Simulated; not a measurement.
# Screening in MgSiN2 (Pna2_1), part 2 of 2

How strongly does MgSiN2 (Pna2_1) screen? Routes: perturbation theory, a sum over states and the RPA step of G0W0.

Linear response on LDA, plane waves, PAW. Known limits of the many-body steps: not at the basis limit; coarse k mesh.

So far. Step 2 (Response to a homogeneous field): One over ε∞ averages 0.23, near the quarter of exact exchange in PBE0. Step 3 (Independent-particle spectrum): The sum gives ε∞ = 4.61, 4.57 and 4.66 without local fields.

### 4. RPA screening from the G0W0 run

G0W0 replaces the xc potential by the self-energy, built once from these orbitals. Only a window of levels is corrected, while the sums run over the empty bands that the input names. This step takes PAW set soft_1 files.

This step: G0W0 on LDA, plane waves, PAW; PAW set soft_1.

input.yaml

```yaml
crystal:
  lattice:
    - [5.27078, 0.0, 0.0]
    - [0.0, 6.46916, 0.0]
    - [0.0, 0.0, 4.98401]
  atoms:
    - { symbol: Mg, position: [0.08448, 0.62255, 0.9866] }
    - { symbol: Mg, position: [0.91552, 0.37745, 0.4866] }
    - { symbol: Mg, position: [0.41552, 0.12255, 0.4866] }
    - { symbol: Mg, position: [0.58448, 0.87745, 0.9866] }
    - { symbol: Si, position: [0.0693, 0.1249, 0.0] }
    - { symbol: Si, position: [0.9307, 0.8751, 0.5] }
    - { symbol: Si, position: [0.4307, 0.6249, 0.5] }
    - { symbol: Si, position: [0.5693, 0.3751, 0.0] }
    - { symbol: "N", position: [0.04855, 0.09562, 0.3472] }
    - { symbol: "N", position: [0.95145, 0.90438, 0.8472] }
    - { symbol: "N", position: [0.45145, 0.59562, 0.8472] }
    - { symbol: "N", position: [0.54855, 0.40438, 0.3472] }
    - { symbol: "N", position: [0.10859, 0.65527, 0.4102] }
    - { symbol: "N", position: [0.89141, 0.34473, 0.9102] }
    - { symbol: "N", position: [0.39141, 0.15527, 0.9102] }
    - { symbol: "N", position: [0.60859, 0.84473, 0.4102] }
kpoints:
  mp_grid: { grid: [4, 2, 4] }
hamiltonian:
  xc: lda
  pseudopotentials: { kind: paw, paw: { folder: soft_1 }, xc_functional: pbe }
scf:
  occupations: { method: fixed }
gw:
  n_empty_bands: 931
  ecut_chi: 180.0
  qp_bands: [v4, c4]
  qp_kpoints: band_edges
  screening: { model: contour_deformation }
```

Run with:

```console
dft run input.yaml --threads 3 --pin off --max-ram 92160MiB --backend cuda --events-out ev --progress --plain --runs-dir out --devices 1 --max-vram 13GiB
```

Numbers of over 12 decimals in the logs are rounded to 6 here.

Log:

```text
GPUs: using 1 of 1 available (devices: 1).
[...]
GPU FFT provider: cuFFT
GPU libraries: cuBLAS 13.8.2, cuFFT 12.4.0, cuSOLVER 12.3.4
Crystal: 16 atoms, lattice volume = 169.942 Å³
Basis set: ecut = 420 eV, 3341 PW (Γ)
Bands: 64, of which v1, the nominal top of the filled ones, is band 48 counted from 1 (47 counted from 0)
Symmetry: 4 space group operations
[...]
k-points: 18 of 32 (time reversal used)
[...]
0    52     13.4924    -5.8372    -4.4377   -11.1530  0.8243    14.3770    14.3706  root
[...]
17    49     12.9404    -6.6976    -4.3243   -11.9019  0.8237    13.8265    13.8204  root
    17    50     12.9404    -6.6976    -4.3243   -11.9019  0.8237    13.8265    13.8204  root
    17    51     13.7559    -7.0447    -4.4187   -12.3605  0.8159    14.6600    14.6530  root
    17    52     13.7559    -7.0447    -4.4187   -12.3605  0.8159    14.6600    14.6530  root
[key lines of the parts left out:]
SCF converged after 9 iterations
Free energy (F): -13053.386441 eV
Fermi energy:    7.632073 eV
```

Wall time 78 s (1 × NVIDIA H100 80GB HBM3 (shared by 6 runs) with 3 threads of AMD EPYC 7R13 (Zen 3), shared host); peak memory 4.2 GiB.

Numbers from this step:

```
bands summed                                 : 979
RPA ε∞ on this mesh (eigenvalues)            : 4.194, 4.203, 4.251
plane waves in the screening matrix          : 931
G0W0 gap on the mesh                         : 5.775 eV
k of the valence top                         : 0, -0.5, -0.5
k of the conduction bottom                   : 0, 0, 0
starting gap on the mesh                     : 4.128 eV
least direct G0W0 gap on the computed points : 6.259 eV
```

The gap on the mesh goes from 4.13 eV to 5.77 eV, a correction of +1.65 eV. Between the two edge states, bare exchange in place of the xc potential would open the gap by 8.64 eV, and correlation takes back 7.00 eV.

Mean over the mesh in bins of 0.25 1/Å. Table of static inverse dielectric function, diagonal by length of q+G:

length of q+G (Å⁻¹), static inverse dielectric function, diagonal and a bar from the least value:
```
     0.31      0.255 
     0.53      0.287 #
     0.76      0.331 ###
     1.04      0.389 ######
     1.26      0.444 ########
     1.53      0.503 ##########
     1.77      0.558 ############
     2.00      0.608 ###############
     2.24      0.656 #################
     2.51      0.706 ###################
     2.76      0.748 ####################
     3.01      0.783 ######################
     3.25      0.812 #######################
     3.50      0.837 ########################
     3.75      0.859 #########################
     4.00      0.878 ##########################
     4.25      0.895 ##########################
     4.50      0.910 ###########################
     4.76      0.924 ############################
     5.01      0.935 ############################
     5.25      0.946 ############################
     5.50      0.954 #############################
     5.75      0.962 #############################
     6.00      0.969 #############################
     6.25      0.974 ##############################
     6.50      0.979 ##############################
     6.75      0.983 ##############################
```

### 5. The values together

Times are wall times on 1 × NVIDIA H100 80GB HBM3 (shared by 6 runs) with 3 threads of AMD EPYC 7R13 (Zen 3), shared host, good to a factor of about two.

| method | mesh | ε∞, low | middle | high | mean | time |
| --- | --- | --- | --- | --- | --- | --- |
| perturbation theory (local fields and xc kernel) | 4×4×4 (response on 64 points) | 4.32 | 4.38 | 4.44 | 4.38 | 40 s |
| sum over states (no local fields) | 4×4×6 | 4.57 | 4.61 | 4.66 | 4.62 | 72 s |
| RPA with local fields, on the GW mesh | 4×2×4 | 4.19 | 4.20 | 4.25 | 4.22 | 78 s |

### 6. Results

```
perturbation theory (local fields and xc kernel) : 4.32, 4.38, 4.44
sum over states (no local fields)                : 4.57, 4.61, 4.66
RPA with local fields, on the GW mesh            : 4.19, 4.20, 4.25
```

What this shows: Mean Born effective charge: Mg1 1.97, Si5 3.12, N9 -2.53, N13 -2.56 e. The ε₂ (xx) has its highest peak at 7 eV. The loss function (xx) has its highest peak at 20.4 eV. The sum without local fields gives 4.62 in the mean against 4.38 by perturbation theory; local fields lower ε∞ and the xc kernel gives part of it back, though the sum also carries the error of its own mesh. The RPA values on the 4×2×4 mesh average 0.96 times those of perturbation theory (means 4.22 and 4.38). Without the xc kernel RPA should lie a little lower, as the mean does. LDA usually puts the gap too low, which tends to raise ε∞. Ions are clamped, so the lattice part of the static constant is not in these numbers.

[Paths, hosts, dates, memory and timing lines, banners, echoed tables and standing remarks are left out of the program output.]

[Logs are printed without paths, hosts, clocks, repeated set-up lines and the standing remarks that a program may print on its own settings, such as how far it seeks lower states.]

[Runs of the session that timed out or met a known fault of the program may be left out.]

[Cells called generated may have been cut or substituted from an entry of the Crystallography Open Database or the Materials Project.]

[Hosts, paths, dates, database ids (printed as entryN), source tags and the programs' standing remarks are cut or masked in the printed files.]
